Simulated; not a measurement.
# From PBE to G0W0: MoSeS (2H monolayer)

Aim: the quasiparticle gap of MoSeS (2H monolayer), starting from PBE.

Method: PBE, then G0W0 on it, plane waves, PAW.

**Experimental background.**

- Gap 1.755 eV: optical gap, A-exciton transition energy from PL; photoluminescence; 77 K; monolayer (exfoliated MoSe2 monolayer thermally sulfurized at 800 C) on SiO2/Si (“Lifetime of Excitons in Janus Monolayer MoSSe Prepared from Exfoliated MoSe2”, 2021, arxiv:2112.11211).

### 1. Set-up

The cell holds 3 atoms: 1 Mo, 1 S and 1 Se. Its edges and angles: a = 3.217 Å, b = 3.217 Å, c = 29.700 Å, α = 90.0°, β = 90.0°, γ = 120.0°. Vacuum lies along c.

The structure was relaxed with PBE-D3(BJ). The runs that relaxed it are not among those shown. The Coulomb interaction is cut off across the vacuum.

### 2. The PBE band structure

The cheap functional maps the bands first; the places of the edges decide which points the dearer methods must see.

This step: DFT, PBE, plane waves, PAW; PAW set soft_1.

File input.yaml:

```yaml
crystal:
  lattice:
    - [3.2168988075, 0.0, 0.0]
    - [-1.6084494037, 2.7859160887, 0.0]
    - [0.0, 0.0, 29.7]
  atoms:
    - { symbol: Mo, position: [0.3333333333, 0.6666666667, 0.5029553713] }
    - { symbol: S, position: [0.6666666667, 0.3333333333, 0.5545976307] }
    - { symbol: Se, position: [0.6666666667, 0.3333333333, 0.4454023693] }
  periodic: [true, true, false]
kpoints:
  mp_grid: { grid: [9, 9, 1] }
  band_path:
    path:
      - [0, 0, 0]
      - [0.5, 0, 0]
      - [0.3333333333333, 0.3333333333333, 0]
      - [0, 0, 0]
    npoints: 10
hamiltonian:
  xc: pbe
  pseudopotentials: { kind: paw, paw: { folder: soft_1 } }
scf:
  occupations: { method: fermi_dirac, width: 0.02 }
  n_extra_bands: 5
output:
  eigenvalues: true
  write_density: true
  write_potential: true
  elf: true
  volumetric_format: npy
```

Launch:

```
$ dft run input.yaml --threads 2 --pin off --max-ram 73728MiB --backend cuda --events-out ev --progress --plain --runs-dir out --devices 1 --max-vram 13GiB
```

Numbers of over 12 decimals in the logs are rounded to 6 here.

What it wrote:

```text
scf.n_extra_bands = 5 over 18 filled bands (N_el = 36.0): the run solves 23 bands
GPUs: using 1 of 1 available (devices: 1).
Engine: dft, x86_64-unknown-linux-gnu
Pseudopotentials: kind: paw
Pseudopotential: Mo, paw, valence charge 14, recommended cutoff 420 eV (normal), soft_1/Mo.paw
Pseudopotential: S, paw, valence charge 6, recommended cutoff 420 eV (normal), soft_1/S.paw
Pseudopotential: Se, paw, valence charge 16, recommended cutoff 420 eV (normal), soft_1/Se.paw
Functional definition: PBE
  parameter kappa = 0.804
  parameter beta = 0.066725
  exchange = pbe_x(kappa = kappa, mu = beta*pi^2/3)
  correlation = pbe_c(beta = beta)
device memory: the entry about to start is reckoned to put 1.9 GiB on a device that reports 40.4 GiB free (of which the cap on the GPU budget leaves the run 13.0 GiB)
GPU FFT provider: cuFFT
GPU libraries: cuBLAS 13.8.2, cuFFT 12.4.0, cuSOLVER 12.3.4
Crystal: 3 atoms, lattice volume = 266.172 Å³
Basis set: ecut = 420 eV, 5283 PW (Γ)
Bands: 23, of which v1, the nominal top of the filled ones, is band 18 counted from 1 (17 counted from 0)
Symmetry: 6 space group operations
Space group: P3m1 (ITA 156), of the structure as read, at distance tolerance 6.4e-5 Å
k-points: 12 of 81 (time reversal used)
Non-local potential: Mo, projectors of the file, l = 0: 3, l = 1: 2, l = 2: 2, l = 3: 1
Non-local potential: S, projectors of the file, l = 0: 2, l = 1: 2, l = 2: 1
Non-local potential: Se, projectors of the file, l = 0: 2, l = 1: 2, l = 2: 3, l = 3: 1
PAW form: soft (Blöchl's): semilocal exchange-correlation on the pseudo side does not see the compensation charge
PAW one-centre angular grid: Mo, 590 points (default); XC on 64 Gauss nodes
PAW one-centre angular grid: S, 110 points (default); XC on 64 Gauss nodes
PAW one-centre angular grid: Se, 590 points (default); XC on 64 Gauss nodes
Initial density: superposition of atomic densities (neutral atoms: chi_scale 0, normalization atom)
Initial wavefunctions: pseudopotential atomic-orbital guess
GPU buffer pool allocated for 115200 grid points (all kernels)
GPU transforms: local potential and band sums: pruned to the plane-wave sphere, on 24×24×200
Functional: x = pbe(κ = 0.804, μ = 0.219515), c = pbe(β = 0.066725)
SCF iter   1: F=—  HF=-11330.766258 eV  |F-HF|=—  |Δ(HF+E_count)|=         —  Δρ=3.63e-2  dr2=5.48e0  ethr=3.10e-3  ⟨swp⟩=18.9  Hψ=2669  notcnv=0
preconditioner: auto → Resta (q_TF=auto, 1.955 Å⁻¹)  ε∞=2.1  [insulator: Δε(μ)=1.750 eV  Ē_g=9.328 eV  σ=0.020 eV  W_gap=1.00  n_scr=18 (ndim 8)  ℏωp=9.7 eV  f_vac=0.757  D(μ)=0.00/eV (n_scr^D=0)  ε∞_Penn≈2.1  vacuum switching on, ρ_ref=6.3e-3 e/Å³]
SCF iter   2: F=—  HF=-11330.439044 eV  |F-HF|=—  |Δ(HF+E_count)|=   3.27e-1  Δρ=2.89e-2  dr2=7.28e0  ethr=3.10e-3  ⟨swp⟩=4.5  Hψ=835  notcnv=0  defer=12
SCF iter   3: F=—  HF=-11329.594464 eV  |F-HF|=—  |Δ(HF+E_count)|=   8.45e-1  Δρ=1.09e-2  dr2=3.47e-1  ethr=3.10e-3  ⟨swp⟩=5.2  Hψ=768  notcnv=0
SCF iter   4: F=—  HF=-11329.530973 eV  |F-HF|=—  |Δ(HF+E_count)|=   6.35e-2  Δρ=3.08e-3  dr2=4.51e-2  ethr=9.63e-4  ⟨swp⟩=3.1  Hψ=564  notcnv=0  defer=12
SCF iter   5: F=—  HF=-11329.541074 eV  |F-HF|=—  |Δ(HF+E_count)|=   1.01e-2  Δρ=2.56e-3  dr2=1.46e-1  ethr=1.25e-4  ⟨swp⟩=4.5  Hψ=609  notcnv=0  defer=12  recentre
SCF iter   6: F=—  HF=-11329.528752 eV  |F-HF|=—  |Δ(HF+E_count)|=   1.23e-2  Δρ=5.09e-4  dr2=6.63e-4  ethr=1.25e-4  ⟨swp⟩=3.5  Hψ=528  notcnv=0  defer=12
SCF iter   7: F=—  HF=-11329.529052 eV  |F-HF|=—  |Δ(HF+E_count)|=   3.00e-4  Δρ=3.68e-4  dr2=4.35e-4  ethr=1.84e-6  ⟨swp⟩=3.3  Hψ=659  notcnv=0  defer=12
SCF iter   8: F=—  HF=-11329.528970 eV  |F-HF|=—  |Δ(HF+E_count)|=   8.19e-5  Δρ=1.11e-4  dr2=2.48e-5  ethr=1.21e-6  ⟨swp⟩=3.2  Hψ=510  notcnv=0  defer=12
SCF iter   9: F=—  HF=-11329.529020 eV  |F-HF|=—  |Δ(HF+E_count)|=   4.96e-5  Δρ=1.49e-5  dr2=1.43e-6  ethr=6.88e-8  ⟨swp⟩=3.4  Hψ=575  notcnv=0  defer=12
SCF iter  10: F=—  HF=-11329.529019 eV  |F-HF|=—  |Δ(HF+E_count)|=   1.61e-7  Δρ=5.95e-6  dr2=1.07e-7  ethr=3.98e-9  ⟨swp⟩=3.8  Hψ=585  notcnv=0  defer=12
SCF iter  11: F=-11329.529019 eV  HF=-11329.529019 eV  |F-HF|=3.01e-9  |Δ(HF+E_count)|=   1.01e-8  Δρ=1.09e-6  dr2=4.70e-9  ethr=2.78e-10  ⟨swp⟩=14.0  Hψ=1169  notcnv=0
SCF 1 converged in 11 iterations: F = -11329.529019 eV  dr2 = 4.70e-9
  greatest PAW one-centre occupation: 1.000 electrons in one spin orbital (limit 2), on the Se atom at site 2 (counted from 0), in its partial waves of l = 2
device memory: the entry about to start is reckoned to put 2.1 GiB on a device that reports 40.4 GiB free (of which the cap on the GPU budget leaves the run 13.0 GiB)
NSCF: frozen V_eff on 31 k-points, pencils in batches of 32, up to order 104
WARN: The output density's exchange-correlation potential varies sharply where the density is thin. Do not read a vacuum level from v_tot or v_xc, or from such a field of the output density. On a cell that repeats whose density bears no net charge and no dipole along the vacuum's axis use v_es (v_loc + v_h of the components); under efield.dipole_correction with no amplitude use v_es + v_field, which holds any externa [...]
SCF converged after 11 iterations
Free energy (F): -11329.529019 eV
Harris-Foulkes:  -11329.529019 eV  (|F-HF|=3.01e-9)
Internal energy: -11329.529019 eV  (E = F + TS)
E sigma→0 (E₀):  -11329.529019 eV
Fermi energy:    -4.781280 eV
--- Per-component energies (eV) ---
  E_band       = -1096.572278
  E_kinetic    = 639.394550
  E_local      = -81320.848083  (includes V_loc(G=0)·N_el)
  E_nonlocal   = -171.647599
  E_hartree    = 40253.540106
  E_xc         = -350.803320
  E_vxc        = -393.582159  (∫ρ·V_xc dr)
  E_paw        = -5950.171659  (= ΣΔE_a)
  E_vpaw       = -356.963438  (= ΣTr[D̂ρ^β])
  E_aug_tail   = -0.000322  (compensation charges beyond the density's cutoff)
  E_ewald      = 35571.007307
  E_smearing   = -0.000000  (= −TS)
  E_closure    = -0.000000  (closes the sum)
  Σ components = -11329.529019   (vs F -11329.529019, Δ=0.00e0)
--- Band table (eV; the first three rows and the last of 12) ---
  k-point 0: bands = [... 14 lower, -7.6125, -6.7569, -6.7569, -5.7057, -2.7302, -2.7302, -2.3959, -2.3959, ... 1 higher]
  k-point 1: bands = [... 14 lower, -7.9049, -6.9815, -6.6903, -5.7652, -3.0860, -2.9383, -2.6971, -2.3918, ... 1 higher]
  k-point 2: bands = [... 14 lower, -7.8847, -7.0852, -6.9550, -6.1667, -3.6740, -3.1265, -2.8605, -1.9102, ... 1 higher]
  k-point 11: bands = [... 14 lower, -9.0789, -8.5585, -7.7737, -5.6172, -3.9448, -2.8069, -2.2301, -0.8720, ... 1 higher]
```

The job ended after 6.9 s (1 × NVIDIA H100 80GB HBM3 (shared by 6 runs) with 2 threads of AMD EPYC 7R13 (Zen 3), shared host; peak memory 1 GiB; 4.6 s of CPU time).

Numbers from this step:

```
filled bands                    : 18
gap                             : 1.672 eV
valence top at                  : K
conduction bottom at            : K
least direct gap                : 1.672 eV
cell height                     : 29.7 Å
thickness between outer atoms   : 3.243 Å
ionisation potential (top face) : 6.000 eV
electron affinity (top face)    : 4.328 eV
```

The gap is direct, at (0.333, 0.333, 0.000).

The electronic bands at the labelled points (eV, zero at the top of the highest nominally filled band):

| point | band 15 | band 16 | band 17 | band 18 | band 19 | band 20 | band 21 | band 22 |
| --- | --- | --- | --- | --- | --- | --- | --- | --- |
| Γ | -2.00 | -1.14 | -1.14 | -0.09 | 2.89 | 2.89 | 3.22 | 3.22 |
| halfway | -2.36 | -1.45 | -1.38 | -0.69 | 1.92 | 2.39 | 2.88 | 3.82 |
| M | -2.96 | -1.94 | -0.68 | -0.64 | 2.18 | 2.58 | 3.73 | 4.24 |
| halfway | -3.08 | -2.29 | -1.93 | -0.23 | 2.06 | 2.88 | 3.34 | 4.24 |
| K | -3.46 | -2.94 | -2.16 | 0.00 | 1.67 | 2.81 | 3.39 | 4.75 |
| halfway | -3.06 | -1.76 | -1.17 | -0.60 | 1.71 | 2.37 | 2.67 | 4.09 |
| Γ | -2.00 | -1.14 | -1.14 | -0.09 | 2.89 | 2.89 | 3.22 | 3.22 |

Valence density in the ca plane at fractional y = 0.333, with atoms of S and Se within 0.2 Å of it. It is the smooth field of the valence electrons, not physical close to the nuclei.

Ten steps, logarithmic in the rise over the least value, from '0' (0 e/Å³) to '9' (40 e/Å³), each cell a mean:
```
00000000000000000012221111122221000000000000
00000000000000000136752111122222000000000000
00000000000000000148962111122122100000000000
00000000000000000136742111122222000000000000
00000000000000000012221111112211000000000000
00000000000000000001111111111100000000000000
00000000000000000000001122110000000000000000
00000000000000000001111111111100000000000000
```
Columns run along c (16.0 Å, from fractional 0.20 to 0.74 of the cell), rows up along a (3.2 Å). Atoms in or near the plane, at fractional coordinates: S at (0.55, 0.67), Se at (0.45, 0.67).

Electrostatic potential energy in the ca plane at fractional y = 0.333, with atoms of S and Se within 0.2 Å of it. With pseudopotentials it is smooth inside the atoms' cores, unlike the true potential.

Ten even steps from '0' (-34 eV) to '9' (0 eV), each cell a mean:
```
99999999999999999853346777763258999999999999
99999999999999999636744788710005999999999999
99999999999999999649963788600003899999999999
99999999999999999735634788720015999999999999
99999999999999999864346777764458999999999999
99999999999999999988787644678889999999999999
99999999999999999998887533578999999999999999
99999999999999999987777655678889999999999999
```
Columns run along c (16.0 Å, from fractional 0.20 to 0.74 of the cell; values clipped at the 3rd and 97th percentile), rows up along a (3.2 Å). Atoms in or near the plane, at fractional coordinates: S at (0.55, 0.67), Se at (0.45, 0.67).

### 3. G0W0 on the 9×9×1 mesh

Now the one-shot GW correction: screening in the RPA, then the self-energy of the levels asked for. This step takes PAW set soft_1 files.

This step: G0W0 on PBE, plane waves, PAW; PAW set soft_1.

input.yaml, the sections that differ from step 2:

```yaml
kpoints:
  mp_grid: { grid: [9, 9, 1] }
scf:
  occupations: { method: fixed }
  convergence: { dr2_threshold: 1.0e-10 }
gw:
  n_empty_bands: 353
  ecut_chi: 70.0
  qp_bands: [v2, c2]
  qp_kpoints: band_edges
  screening: { model: contour_deformation }
# crystal, hamiltonian: as in step 2
# output: removed
```

What it wrote:

```text
GPUs: using 1 of 1 available (devices: 1).
[...]
GPU FFT provider: cuFFT
GPU libraries: cuBLAS 13.8.2, cuFFT 12.4.0, cuSOLVER 12.3.4
Crystal: 3 atoms, lattice volume = 266.172 Å³
Basis set: ecut = 420 eV, 5283 PW (Γ)
Bands: 22, of which v1, the nominal top of the filled ones, is band 18 counted from 1 (17 counted from 0)
Symmetry: 6 space group operations
[...]
k-points: 12 of 81 (time reversal used)
[...]
GPU buffer pool allocated for 115200 grid points (all kernels)
[...]
SCF iter   1: F=—  HF=-11330.763446 eV  |F-HF|=—  |Δ(HF+E_count)|=         —  Δρ=3.63e-2  dr2=5.47e0  ethr=3.10e-3  ⟨swp⟩=7.5  Hψ=1556  notcnv=0  defer=19
[...]
SCF iter  15: F=-11329.529019 eV  HF=-11329.529019 eV  |F-HF|=1.20e-10  |Δ(HF+E_count)|=  6.91e-11  Δρ=5.20e-8  dr2=2.10e-11  ethr=1.00e-12  ⟨swp⟩=11.8  Hψ=1540  notcnv=0
SCF 1 converged in 15 iterations: F = -11329.529019 eV  dr2 = 2.10e-11
[...]
NSCF: frozen V_eff on 12 k-points, pencils in batches of 32, up to order 88
the band table was solved once the SCF had ended and its energy, with any forces and stress, was formed, with the checks that follow a solve (1990 applications of the Hamiltonian). They found nothing against the state; the energy, forces and stress were not computed again (output.eigenvalues in the input reference)
[...]
NSCF: frozen V_eff on 12 k-points
G₀W₀ screening: q 1/12
[... further progress lines ...]
[...]
SCF converged after 15 iterations
Free energy (F): -11329.529019 eV
[...]
Internal energy: -11329.529019 eV  (E = F + TS)
E sigma→0 (E₀):  -11329.529019 eV
Fermi energy:    -5.617213 eV
[...]
--- Band table (eV; the first three rows and the last of 12) ---
  k-point 0: bands = [... 14 lower, -7.6125, -6.7569, -6.7569, -5.7057, -2.7302, -2.7302, -2.3959, -2.3959]
  k-point 1: bands = [... 14 lower, -7.9049, -6.9815, -6.6903, -5.7652, -3.0860, -2.9383, -2.6971, -2.3918]
  k-point 2: bands = [... 14 lower, -7.8847, -7.0852, -6.9550, -6.1666, -3.6740, -3.1265, -2.8605, -1.9102]
  k-point 11: bands = [... 14 lower, -9.0789, -8.5585, -7.7737, -5.6172, -3.9448, -2.8069, -2.2301, -0.8719]
--- G₀W₀: contour deformation, 7 samples at zero and on the imaginary axis and 2 off it, 81 q-points, 353 empty bands' worth ---
  eigenvalues of the whole cell's RPA ε∞ on this k-mesh (on a slab, of 1 + 4πα/V) = 1.1744, 4.1174, 4.1174; static W/v taken at q = 0 is 0.458789
  gw.qp_kpoints: band_edges: 12 of 12 stored k-points solved, in 1 pass; an edge of the gap read off the rows below is read off those points alone
    ik  band        ε_KS         Σx   Σc(E_QP)       V_xc       Z   E_QP_lin       E_QP  E_QP is
     0    17     -6.7569   -20.1602     1.2924   -18.8664  0.7185    -6.7583    -6.7583  root
     0    18     -5.7057   -18.4565     0.9468   -17.4487  0.7159    -5.7668    -5.7667  root
     0    19     -2.7302   -13.8195    -3.9317   -18.4785  0.7140    -1.9838    -2.0030  root
     0    20     -2.7302   -13.8195    -3.9317   -18.4785  0.7140    -1.9838    -2.0030  root
     1    17     -6.6903   -18.5696     1.6390   -16.7023  0.7259    -6.9200    -6.9186  root
     1    18     -5.7652   -18.7562     1.0295   -17.6760  0.7150    -5.8158    -5.8158  root
     1    19     -3.0860   -13.4647    -3.7118   -17.8359  0.7231    -2.4114    -2.4266  root
     1    20     -2.9383   -13.6378    -3.9444   -18.2967  0.7164    -2.2057    -2.2238  root
     2    17     -6.9550   -17.8065     2.0420   -15.3977  0.7220    -7.3262    -7.3219  root
     2    18     -6.1666   -19.0447     1.2442   -17.7531  0.7103    -6.2141    -6.2140  root
     2    19     -3.6740   -13.3231    -3.6396   -17.6150  0.7244    -3.0087    -3.0217  root
     2    20     -3.1265   -14.4271    -3.7493   -18.8642  0.7105    -2.4214    -2.4386  root
     3    17     -6.6475   -19.2557     1.7343   -17.3557  0.7189    -6.8141    -6.8133  root
     3    18     -6.5484   -18.6553     1.3668   -17.2033  0.7075    -6.6338    -6.6336  root
     3    19     -3.5288   -14.0304    -3.9293   -18.6641  0.7145    -2.8076    -2.8244  root
     3    20     -3.4205   -15.3674    -3.8999   -20.0335  0.7097    -2.6344    -2.6544  root
     4    17     -6.3369   -18.5999     1.7409   -16.6189  0.7273    -6.5785    -6.5770  root
     4    18     -6.3309   -17.9985     1.2931   -16.5373  0.7191    -6.4999    -6.4991  root
     4    19     -3.4451   -16.4502    -4.2042   -21.5083  0.7033    -2.5650    -2.5911  root
     4    20     -3.1265   -15.0999    -4.3824   -20.2470  0.6986    -2.3364    -2.3618  root
     5    17     -6.6049   -18.3260     1.7164   -16.3335  0.7271    -6.8831    -6.8810  root
     5    18     -5.9708   -19.0726     1.2319   -17.7855  0.7132    -6.0261    -6.0260  root
     5    19     -3.6212   -13.3213    -3.5795   -17.5499  0.7266    -2.9593    -2.9722  root
     5    20     -3.1148   -13.7886    -4.0359   -18.5846  0.7232    -2.3359    -2.3547  root
     6    17     -6.9010   -18.4695     1.9819   -16.1977  0.7192    -7.1935    -7.1909  root
     6    18     -6.2663   -19.3680     1.3695   -17.9445  0.7110    -6.3203    -6.3202  root
     6    19     -3.8423   -13.5766    -3.5645   -17.7984  0.7247    -3.1725    -3.1850  root
     6    20     -3.2618   -14.9091    -4.0662   -19.7308  0.7080    -2.4853    -2.5064  root
     7    17     -7.2861   -18.6150     2.3602   -15.9662  0.7028    -7.5782    -7.5747  root
     7    18     -6.1352   -19.0157     1.1955   -17.7532  0.7167    -6.2024    -6.2022  root
     7    19     -3.5696   -14.6465    -3.8221   -19.1896  0.7144    -2.8317    -2.8487  root
     7    20     -3.1492   -15.8649    -4.4430   -21.1270  0.6974    -2.3016    -2.3302  root
     8    17     -7.2517   -17.9946     2.1296   -15.5519  0.7103    -7.5691    -7.5648  root
     8    18     -5.9211   -18.5935     1.0312   -17.4749  0.7220    -6.0085    -6.0083  root
     8    19     -3.4571   -16.2446    -4.0978   -21.1642  0.7032    -2.6110    -2.6354  root
     8    20     -2.9046   -15.5877    -4.5500   -20.9216  0.6929    -2.0898    -2.1207  root
     9    17     -7.0634   -18.6990     2.2658   -16.1185  0.7139    -7.3815    -7.3781  root
     9    18     -6.1737   -19.3626     1.1258   -18.2270  0.7117    -6.1834    -6.1834  root
     9    19     -3.7094   -13.8676    -3.6044   -18.1323  0.7216    -3.0360    -3.0492  root
     9    20     -3.0879   -16.1727    -4.5314   -21.5398  0.6944    -2.2208    -2.2522  root
    10    17     -7.5174   -19.0984     2.4932   -16.3141  0.6985    -7.8120    -7.8085  root
    10    18     -5.8596   -18.9810     0.7224   -18.2733  0.7170    -5.8448    -5.8448  root
    10    19     -3.6533   -15.8223    -3.7929   -20.3863  0.7093    -2.8629    -2.8822  root
    10    20     -2.7364   -14.5317    -4.4011   -19.6859  0.7035    -1.9559    -1.9833  root
    11    17     -7.7737   -19.7101     2.6205   -16.8493  0.6859    -8.0160    -8.0139  root
    11    18     -5.6172   -19.0300     0.4278   -18.6626  0.7184    -5.5570    -5.5569  root
    11    19     -3.9448   -16.0944    -3.5893   -20.4612  0.7136    -3.1500    -3.1673  root
    11    20     -2.8069   -12.9626    -4.1918   -17.8891  0.7206    -2.0529    -2.0723  root
```

Wall time 52 s (1 × NVIDIA H100 80GB HBM3 (shared by 6 runs) with 2 threads); peak memory 1.8 GiB.

Numbers from this step:

| Quantity | Value |
| --- | --- |
| bands summed | 371 |
| plane waves in the screening matrix | 353 |
| q-points in the mesh | 81 |
| G0W0 gap on the mesh | 2.372 eV |
| k of the valence top | 0.3333, 0.3333, 0 |
| k of the conduction bottom | 0.1111, 0.2222, 0 |
| starting gap on the mesh | 1.672 eV |
| Z at the valence top | 0.7184 |
| Z at the conduction bottom | 0.7247 |
| least direct G0W0 gap on the computed points | 2.390 eV |

The gap on the mesh goes from 1.67 eV to 2.37 eV, a correction of +0.70 eV, though a band edge has moved to another state.

Limits: finite bands, cutoff and mesh; coarse mesh for a sheet; no spin-orbit coupling. v1 is the top filled band, c1 the lowest empty one. Levels before and after the correction, in eV, zero at the valence-band top of each column:

|  | conduction bottom | valence top |
| --- | --- | --- |
| Kohn-Sham | 1.67 | 0.00 |
| G0W0 | 2.37 | 0.00 |

|  | level | occupation | energy (eV) |
| --- | --- | --- | --- |
| Kohn-Sham | (0.111 0.222 0) v2 | 2 | -1.284 |
| Kohn-Sham | (0.111 0.222 0) v1 | 2 | -0.649 |
| Kohn-Sham | (0.111 0.222 0) c1 | 0 | 1.775 |
| Kohn-Sham | (0.111 0.222 0) c2 | 0 | 2.355 |
| Kohn-Sham | (0.333 0.333 0) v2 | 2 | -2.156 |
| Kohn-Sham | (0.333 0.333 0) v1 | 2 | 0.000 |
| Kohn-Sham | (0.333 0.333 0) c1 | 0 | 1.672 |
| Kohn-Sham | (0.333 0.333 0) c2 | 0 | 2.810 |
| G0W0 | (0.111 0.222 0) v2 | 2 | -1.634 |
| G0W0 | (0.111 0.222 0) v1 | 2 | -0.763 |
| G0W0 | (0.111 0.222 0) c1 | 0 | 2.372 |
| G0W0 | (0.111 0.222 0) c2 | 0 | 3.050 |
| G0W0 | (0.333 0.333 0) v2 | 2 | -2.457 |
| G0W0 | (0.333 0.333 0) v1 | 2 | 0.000 |
| G0W0 | (0.333 0.333 0) c1 | 0 | 2.390 |
| G0W0 | (0.333 0.333 0) c2 | 0 | 3.485 |

The parts of the quasiparticle energy at the two band edges (eV; QP = start + Σx + Σc − Vxc):

| run | edge | start | Σx | Σc | Vxc | Z | QP |
| --- | --- | --- | --- | --- | --- | --- | --- |
| G0W0 | valence top | -5.62 | -19.03 | 0.43 | -18.66 | 0.72 | -5.56 |
| G0W0 | conduction bottom | -3.84 | -13.58 | -3.56 | -17.80 | 0.72 | -3.19 |

 Where G0W0 reorders the edges (G0W0), the two states listed lie further apart at the start than the starting gap.

[end of part 1 of 2]

[Paths, hosts, dates, memory and timing lines, banners, echoed tables and standing remarks are left out of the program output.]

[Logs are printed without paths, hosts, clocks, repeated set-up lines and the standing remarks that a program may print on its own settings, such as how far it seeks lower states.]

[Runs of the session that timed out or met a known fault of the program may be left out.]

[Cells called generated may have been cut or substituted from an entry of the Crystallography Open Database or the Materials Project.]

[Hosts, paths, dates, database ids (printed as entryN), source tags and the programs' standing remarks are cut or masked in the printed files.]
